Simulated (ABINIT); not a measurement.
# MgTe (F-43m): G0W0 with and without spin-orbit coupling

Aim: spinor G0W0 for MgTe (F-43m) beside the scalar-relativistic result.

Calculated with ABINIT 10.8.3; PBE and many-body steps on it, plane waves.

## (1) Starting point

The structure is cubic, space group F-43m (No. 216). The conventional cell has a = 6.464 Å, b = 6.464 Å, c = 6.464 Å, α = 90.00°, β = 90.00°, γ = 90.00°. Nearest to Mg lie 4 Te at 2.80 Å. Te has 4 Mg at 2.80 Å nearest. Farther neighbours and most contacts between anions are not listed.

The cell and positions are those that the Materials Project relaxed with its own functionals (PBE, PBE+U or r2SCAN), kept fixed. Spin-orbit coupling is left out unless a step names it.

## (2) Empty states on the mesh, 4×4×4 mesh, 54 bands

This step: ABINIT 10.8.3; DFT, PBE, plane waves, norm-conserving pseudopotentials.

The sums over transitions need many empty states on a uniform mesh; this step solves for them.

run.abi

```
acell 3*1.0 Angstrom
rprim 
  0.000000000000 3.231998823900 3.231998823900
  3.231998823900 0.000000000000 3.231998823900
  3.231998823900 3.231998823900 0.000000000000
ntypat 2
znucl 12 52
natom 2
typat 1 2
xred 
  0.000000000000 0.000000000000 0.000000000000
  0.750000000000 0.750000000000 0.750000000000
pp_dirpath "pseudos"
pseudos "Mg.upf, Te.upf"
ecut 39
ngkpt 4 4 4
nshiftk 1
shiftk 0 0 0
kptopt 1
chksymbreak 0
iscf -2
irdden 1
istwfk *1
nband 54
nbdbuf 4
tolwfr 1e-09
nstep 60
prtvol 0
indata_prefix "in"
outdata_prefix "out"
tmpdata_prefix "tmp"
```

Started as:

```bash
OMP_NUM_THREADS=1 mpirun -n 8 abinit run.abi > log
```

Numbers of over 12 decimals in the logs are rounded to 6 here.

The program printed:

```text
.Version 10.8.3 of ABINIT. v10.8.2 released Aug 2026.

 Symmetries : space group F-4 3 m (#216); Bravais cF (face-center cubic)
[... echo of the input left out ...]
== DATASET  1 ==================================================================
-   mpi_nproc: 8, omp_nthreads: 1 (-1 if OMP is not activated)

--- !DatasetInfo
iteration_state: {dtset: 1, }
dimensions: {natom: 2, nkpt: 8, mband: 54, nsppol: 1, nspinor: 1, nspden: 1, mpw: 5346, }
cutoff_energies: {ecut:  39.0, pawecutdg:  -1.0, }
[...]
0.85461    0.85461    0.91019    0.91019    0.91019    0.91197    0.91197    1.09719
   1.10473    1.10473    1.10473    1.17268    1.24867    1.24867    1.24867    1.26953
   1.26953    1.26953    1.28808    1.28808    1.32614    1.32954
 prteigrs : prtvol=0 or 1, do not print more k-points.

== END DATASET(S) ==============================================================
================================================================================

 -outvars: echo values of variables after computation  --------
            nband          54
             nkpt           8
          spgroup         216
 [... the other variables as echoed above ...]

 Calculation completed.
```

The job ended after 9.6 s (8 MPI ranks of Arm Neoverse V1, shared host; peak memory 0.57 GiB).

This step gave:

| Item | Value |
| --- | --- |
| gap | 2.410 eV |
| k of the valence top | 0, 0, 0 |
| k of the conduction bottom | 0, 0, 0 |
| least direct gap | 2.410 eV |
| k points computed | 8 |
| lowest point of the top converged band, above the valence top | 30.26 eV |

On this mesh the gap is 2.410 eV.

The density comes from a self-consistent run that is not shown.

## (3) Screening, 4×4×4 mesh, 50 bands, screening to 98 eV

The RPA dielectric matrix is built and inverted for each q.

This step: RPA screening on PBE, plane waves, norm-conserving pseudopotentials.

Changes to run.abi since step 2:

```diff
@@ -20,10 +20,11 @@
 chksymbreak 0
-iscf -2
-irdden 1
 istwfk *1
-nband 54
-nbdbuf 4
-tolwfr 1e-09
-nstep 60
-prtvol 0
+occopt 1
+irdwfk 1
+optdriver 3
+nband 50
+ecuteps 3.6
+inclvkb 0
+awtr 1
+symchi 1
 indata_prefix "in"
```

The program printed:

```text
.Version 10.8.3 of ABINIT. v10.8.2 released Aug 2026.

 Symmetries : space group F-4 3 m (#216); Bravais cF (face-center cubic)
[... echo of the input left out ...]
== DATASET  1 ==================================================================
-   mpi_nproc: 8, omp_nthreads: 1 (-1 if OMP is not activated)

--- !DatasetInfo
iteration_state: {dtset: 1, }
dimensions: {natom: 2, nkpt: 8, mband: 50, nsppol: 1, nspinor: 1, nspden: 1, mpw: 5346, }
cutoff_energies: {ecut:  39.0, pawecutdg:  -1.0, }
electrons: {nelect:   3.40000000E+01, charge:   0.00000000E+00, occopt:   1.00000000E+00, tsmear:   1.00000000E-02, }

 SCREENING: Calculation of the susceptibility and dielectric matrices

 Based on a program developped by R.W. Godby, V. Olevano, G. Onida, and L. Reining.
 Incorporated in ABINIT by V. Olevano, G.-M. Rignanese, and M. Torrent.
.Using double precision arithmetic ; gwpc =  8

[... cell and pseudopotentials left out ...]
--------------------------------------------------------------------------------

 ==== K-mesh for the wavefunctions ====
 Number of points in the irreducible wedge :     8
[... list of points left out ...]
 Together with 24 symmetry operations and time-reversal symmetry
 yields    64 points in the full Brillouin Zone.

 ==== Q-mesh for the screening function ====
 Number of points in the irreducible wedge :     8
[... list of points left out ...]
 Together with 24 symmetry operations and time-reversal symmetry
 yields    64 points in the full Brillouin Zone.

 setmesh: FFT mesh size selected  =    32x   32x   32
          total number of points  =        32768

 vcoul_init : cutoff-mode = AUXILIARY_FUNCTION
 q-points for optical limit:   1
     1)      0.000010    0.000020    0.000030

- screening: taking advantage of time-reversal symmetry
- Maximum band index for partially occupied states nbvw = 17
- Remaining bands to be divided among processors   nbcw = 33
- Number of bands treated by each node ~4

 Number of electrons calculated from density =   34.0000; Expected =   34.0000
 average of density, n =  0.074617
 r_s =    1.4735
 omega_plasma =   26.3497 [eV]

 calculating chi0 at frequencies [eV] :
  1    0.000000E+00    0.000000E+00
  2    0.000000E+00    2.634966E+01

--------------------------------------------------------------------------------
  q-point number  1        q = ( 0.000000, 0.000000, 0.000000) [r.l.u.]
--------------------------------------------------------------------------------
[... chi0 elements left out ...]
 For q-point:  0.000010 0.000020 0.000030
  dielectric constant =   6.4947
  dielectric constant without local fields =   7.7126

  Average fulfillment of the sum rule on Im[epsilon] for q-point    1 :     29.69  [%]
[... wings left out ...]
  q-point number  2        q = ( 0.250000, 0.000000, 0.000000) [r.l.u.]
--------------------------------------------------------------------------------
[... chi0 elements left out ...]
  Average fulfillment of the sum rule on Im[epsilon] for q-point    2 :     39.66  [%]

 [... 6 further q-points ...]
```

Run time: 9.2 s. Hardware: 8 MPI ranks; peak memory 1.4 GiB; 73 s of CPU time.

This step gave:

```yaml
eps_infinity_with_local_fields_on_this_mesh_along_the_program_s_q_direction: 6.495
the_same_without_local_fields: 7.713
plasma_frequency: 26.35 eV
plane_waves_in_the_screening_matrix: 169
```

Local fields lower ε∞ by 16 %.

## (4) Scalar-relativistic

The self-energy is evaluated for the states that the input lists, and the levels follow from it, in one-shot runs by the linearised quasiparticle equation.

This step: G0W0 on PBE, plane waves, norm-conserving pseudopotentials.

Changes to run.abi since step 3:

```diff
@@ -23,8 +23,15 @@
 irdwfk 1
-optdriver 3
+optdriver 4
 nband 50
+gwcalctyp 0
+ecutsigx 39
+symsigma 1
+nkptgw 1
+kptgw 
+  0.0000000000 0.0000000000 0.0000000000
+bdgw 
+  15 21
 ecuteps 3.6
-inclvkb 0
-awtr 1
-symchi 1
+irdscr 1
+ppmodel 1
 indata_prefix "in"
```

The program printed:

```text
.Version 10.8.3 of ABINIT. v10.8.2 released Aug 2026.

 Symmetries : space group F-4 3 m (#216); Bravais cF (face-center cubic)
[... echo of the input left out ...]
== DATASET  1 ==================================================================
-   mpi_nproc: 8, omp_nthreads: 1 (-1 if OMP is not activated)

--- !DatasetInfo
iteration_state: {dtset: 1, }
dimensions: {natom: 2, nkpt: 8, mband: 50, nsppol: 1, nspinor: 1, nspden: 1, mpw: 5346, }
cutoff_energies: {ecut:  39.0, pawecutdg:  -1.0, }
electrons: {nelect:   3.40000000E+01, charge:   0.00000000E+00, occopt:   1.00000000E+00, tsmear:   1.00000000E-02, }

 SIGMA: Calculation of the GW corrections

 Based on a program developped by R.W. Godby, V. Olevano, G. Onida, and L. Reining.
 Incorporated in ABINIT by V. Olevano, G.-M. Rignanese, and M. Torrent.
.Using double precision arithmetic ; gwpc =  8

[... cell and pseudopotentials left out ...]
--------------------------------------------------------------------------------

 ==== K-mesh for the wavefunctions ====
 Number of points in the irreducible wedge :     8
[... list of points left out ...]
 Together with 24 symmetry operations and time-reversal symmetry
 yields    64 points in the full Brillouin Zone.

 ==== Q-mesh for screening function ====
 Number of points in the irreducible wedge :     8
[... list of points left out ...]
 Together with 24 symmetry operations and time-reversal symmetry
 yields    64 points in the full Brillouin Zone.

 vcoul_init : cutoff-mode = AUXILIARY_FUNCTION
 q-points for optical limit:   1
     1)      0.000010    0.000020    0.000030
 setmesh: FFT mesh size selected  =    50x   50x   50
          total number of points  =       125000

 Number of electrons calculated from density =   34.0000; Expected =   34.0000
 average of density, n =  0.074617
 r_s =    1.4735
 omega_plasma =   26.3497 [eV]

 === KS Band Gaps ===
  >>>> For spin  1
   Minimum direct gap =   2.4100 [eV], located at k-point      :   0.0000  0.0000  0.0000
   Fundamental gap    =   2.4100 [eV], Top of valence bands at :   0.0000  0.0000  0.0000
                                       Bottom of conduction at :   0.0000  0.0000  0.0000
 SIGMA fundamental parameters:
 PLASMON POLE MODEL  1
 number of plane-waves for SigmaX                 5209
 number of plane-waves for SigmaC and W            169
 number of plane-waves for wavefunctions          5209
 number of bands                                    50
 number of independent spin polarizations            1
 number of spinorial components                      1
 number of k-points in IBZ                           8
 number of q-points in IBZ                           8
 number of symmetry operations                      24
 number of k-points in BZ                           64
 number of q-points in BZ                           64
 number of frequencies for dSigma/dE                 9
 frequency step for dSigma/dE [eV]                0.25
 number of omega for Sigma on real axis              0
 max omega for Sigma on real axis  [eV]           0.00
 zcut for avoiding poles [eV]                     0.10

 EPSILON^-1 parameters (SCR file):
 dimension of the eps^-1 matrix on file            169
 dimension of the eps^-1 matrix used               169
 number of plane-waves for wavefunctions          5209
 number of bands                                    50
 number of q-points in IBZ                           8
 number of frequencies                               2
 number of real frequencies                          1
 number of imag frequencies                          1

 matrix elements of self-energy operator (all in [eV])

 Perturbative Calculation

--- !SelfEnergy_ee
iteration_state: {dtset: 1, }
kpoint     : [   0.000,    0.000,    0.000, ]
spin       : 1
KS_gap     :    2.410
QP_gap     :    3.469
Delta_QP_KS:    1.059
data: !SigmaeeData |
     Band     E0 <VxcDFT>   SigX SigC(E0)      Z dSigC/dE  Sig(E)    E-E0       E
       15   2.768 -12.577 -14.840   1.761   0.794  -0.260 -12.976  -0.399   2.369
       16   2.768 -12.577 -14.840   1.761   0.794  -0.260 -12.976  -0.399   2.369
       17   2.768 -12.577 -14.840   1.761   0.794  -0.260 -12.976  -0.399   2.369
       18   5.178  -9.787  -6.016  -2.962   0.816  -0.226  -9.127   0.660   5.838
       19   8.239  -9.101  -4.710  -3.440   0.803  -0.245  -8.337   0.765   9.004
       20   8.239  -9.101  -4.710  -3.440   0.803  -0.245  -8.337   0.765   9.004
       21   8.239  -9.101  -4.710  -3.440   0.803  -0.245  -8.337   0.765   9.004

== END DATASET(S) ==============================================================
================================================================================

 -outvars: echo values of variables after computation  --------
           etotal      0.0000000000E+00
            nband          50
             nkpt           8
          spgroup         216
 [... the other variables as echoed above ...]

 Calculation completed.
```

It took 3.6 s on 8 MPI ranks; peak memory 1.1 GiB.

Numbers from this step:

```
G0W0 gap on the points computed              : 3.469 eV
starting gap on the mesh                     : 2.410 eV
k of the valence top                         : 0, 0, 0
k of the conduction bottom                   : 0, 0, 0
Z at the valence top                         : 0.794
Z at the conduction bottom                   : 0.816
least direct G0W0 gap on the computed points : 3.469 eV
```

The gap on the mesh goes from 2.41 eV to 3.47 eV, a correction of +1.06 eV.

## (5) Empty states on the mesh, 4×4×4 mesh, 110 bands

This step: DFT, PBE with spin-orbit coupling, plane waves, norm-conserving pseudopotentials.

Changes to run.abi since step 4:

```diff
@@ -15,2 +15,3 @@
 ecut 39
+nspinor 2
 ngkpt 4 4 4
@@ -20,18 +21,10 @@
 chksymbreak 0
+iscf -2
+irdden 1
 istwfk *1
-occopt 1
-irdwfk 1
-optdriver 4
-nband 50
-gwcalctyp 0
-ecutsigx 39
-symsigma 1
-nkptgw 1
-kptgw 
-  0.0000000000 0.0000000000 0.0000000000
-bdgw 
-  15 21
-ecuteps 3.6
-irdscr 1
-ppmodel 1
+nband 110
+nbdbuf 10
+tolwfr 1e-09
+nstep 60
+prtvol 0
 indata_prefix "in"
```

The program printed:

```text
.Version 10.8.3 of ABINIT. v10.8.2 released Aug 2026.

 Symmetries : space group F-4 3 m (#216); Bravais cF (face-center cubic)
[... echo of the input left out ...]
== DATASET  1 ==================================================================
-   mpi_nproc: 8, omp_nthreads: 1 (-1 if OMP is not activated)

--- !DatasetInfo
iteration_state: {dtset: 1, }
dimensions: {natom: 2, nkpt: 8, mband: 110, nsppol: 1, nspinor: 2, nspden: 1, mpw: 5346, }
cutoff_energies: {ecut:  39.0, pawecutdg:  -1.0, }
[...]
1.25469    1.25469    1.25546    1.25546    1.25546    1.25546    1.28743    1.28743
   1.28743    1.28743    1.31088    1.31088    1.31088    1.31088    1.31088    1.31088
   1.32260    1.32361    1.32564    1.32582    1.32623    1.32694
 prteigrs : prtvol=0 or 1, do not print more k-points.

== END DATASET(S) ==============================================================
================================================================================

 -outvars: echo values of variables after computation  --------
            nband         110
             nkpt           8
          spgroup         216
 [... the other variables as echoed above ...]

 Calculation completed.
```

Run time: 50 s. Hardware: 8 MPI ranks; peak memory 0.8 GiB.

Numbers from this step:

- gap: 2.144 eV
- k of the valence top: 0, 0, 0
- k of the conduction bottom: 0, 0, 0
- least direct gap: 2.144 eV
- k points computed: 8
- lowest point of the top converged band, above the valence top: 30.10 eV

On this mesh the gap is 2.144 eV.

The density comes from a self-consistent run that is not shown, made with spin-orbit coupling and fully relativistic files.

## (6) Screening, 4×4×4 mesh, 100 bands, screening to 98 eV

This step: RPA screening on PBE with spin-orbit coupling, plane waves, norm-conserving pseudopotentials.

Changes to run.abi since step 5:

```diff
@@ -21,10 +21,11 @@
 chksymbreak 0
-iscf -2
-irdden 1
 istwfk *1
-nband 110
-nbdbuf 10
-tolwfr 1e-09
-nstep 60
-prtvol 0
+occopt 1
+irdwfk 1
+optdriver 3
+nband 100
+ecuteps 3.6
+inclvkb 0
+awtr 1
+symchi 1
 indata_prefix "in"
```

The program printed:

```text
.Version 10.8.3 of ABINIT. v10.8.2 released Aug 2026.

 Symmetries : space group F-4 3 m (#216); Bravais cF (face-center cubic)
[... echo of the input left out ...]
== DATASET  1 ==================================================================
-   mpi_nproc: 8, omp_nthreads: 1 (-1 if OMP is not activated)

--- !DatasetInfo
iteration_state: {dtset: 1, }
dimensions: {natom: 2, nkpt: 8, mband: 100, nsppol: 1, nspinor: 2, nspden: 1, mpw: 5346, }
cutoff_energies: {ecut:  39.0, pawecutdg:  -1.0, }
electrons: {nelect:   3.40000000E+01, charge:   0.00000000E+00, occopt:   1.00000000E+00, tsmear:   1.00000000E-02, }

 SCREENING: Calculation of the susceptibility and dielectric matrices

 Based on a program developped by R.W. Godby, V. Olevano, G. Onida, and L. Reining.
 Incorporated in ABINIT by V. Olevano, G.-M. Rignanese, and M. Torrent.
.Using double precision arithmetic ; gwpc =  8

[... cell and pseudopotentials left out ...]
--------------------------------------------------------------------------------

 ==== K-mesh for the wavefunctions ====
 Number of points in the irreducible wedge :     8
[... list of points left out ...]
 Together with 24 symmetry operations and time-reversal symmetry
 yields    64 points in the full Brillouin Zone.

 ==== Q-mesh for the screening function ====
 Number of points in the irreducible wedge :     8
[... list of points left out ...]
 Together with 24 symmetry operations and time-reversal symmetry
 yields    64 points in the full Brillouin Zone.

 setmesh: FFT mesh size selected  =    32x   32x   32
          total number of points  =        32768

 vcoul_init : cutoff-mode = AUXILIARY_FUNCTION
 q-points for optical limit:   1
     1)      0.000010    0.000020    0.000030

- screening: taking advantage of time-reversal symmetry
- Maximum band index for partially occupied states nbvw = 34
- Remaining bands to be divided among processors   nbcw = 66
- Number of bands treated by each node ~8

 Number of electrons calculated from density =   34.0000; Expected =   34.0000
 average of density, n =  0.074617
 r_s =    1.4735
 omega_plasma =   26.3497 [eV]

 calculating chi0 at frequencies [eV] :
  1    0.000000E+00    0.000000E+00
  2    0.000000E+00    2.634966E+01

--------------------------------------------------------------------------------
  q-point number  1        q = ( 0.000000, 0.000000, 0.000000) [r.l.u.]
--------------------------------------------------------------------------------
[... chi0 elements left out ...]
 For q-point:  0.000010 0.000020 0.000030
  dielectric constant =   6.6434
  dielectric constant without local fields =   7.8540

  Average fulfillment of the sum rule on Im[epsilon] for q-point    1 :     26.51  [%]
[... wings left out ...]
  q-point number  2        q = ( 0.250000, 0.000000, 0.000000) [r.l.u.]
--------------------------------------------------------------------------------
[... chi0 elements left out ...]
  Average fulfillment of the sum rule on Im[epsilon] for q-point    2 :     34.97  [%]

 [... 6 further q-points ...]
```

The job ended after 81 s (8 MPI ranks; peak memory 3.7 GiB; 11 min of CPU time).

This step gave:

```yaml
eps_infinity_with_local_fields_on_this_mesh_along_the_program_s_q_direction: 6.643
the_same_without_local_fields: 7.854
plasma_frequency: 26.35 eV
plane_waves_in_the_screening_matrix: 169
```

(Continued in part 2 of 2.)

[Paths, hosts, dates, memory and timing lines, banners, echoed tables and standing remarks are left out of the program output.]

[Logs are printed without paths, hosts, clocks, repeated set-up lines and the standing remarks that a program may print on its own settings, such as how far it seeks lower states.]

[Runs of the session that timed out or met a known fault of the program may be left out.]

[Hosts, paths, dates, database ids (printed as entryN), source tags and the programs' standing remarks are cut or masked in the printed files.]

[G0W0 gaps are taken among the corrected bands and points alone; a level outside them can change the order at an edge.]

[Where the unnamed code stands beside ABINIT at settings called matched, ABINIT's density can come from a denser mesh and the files from another edition; pairs whose starting gaps differed by over 0.03 eV were left out, so agreement reads better than it is.]
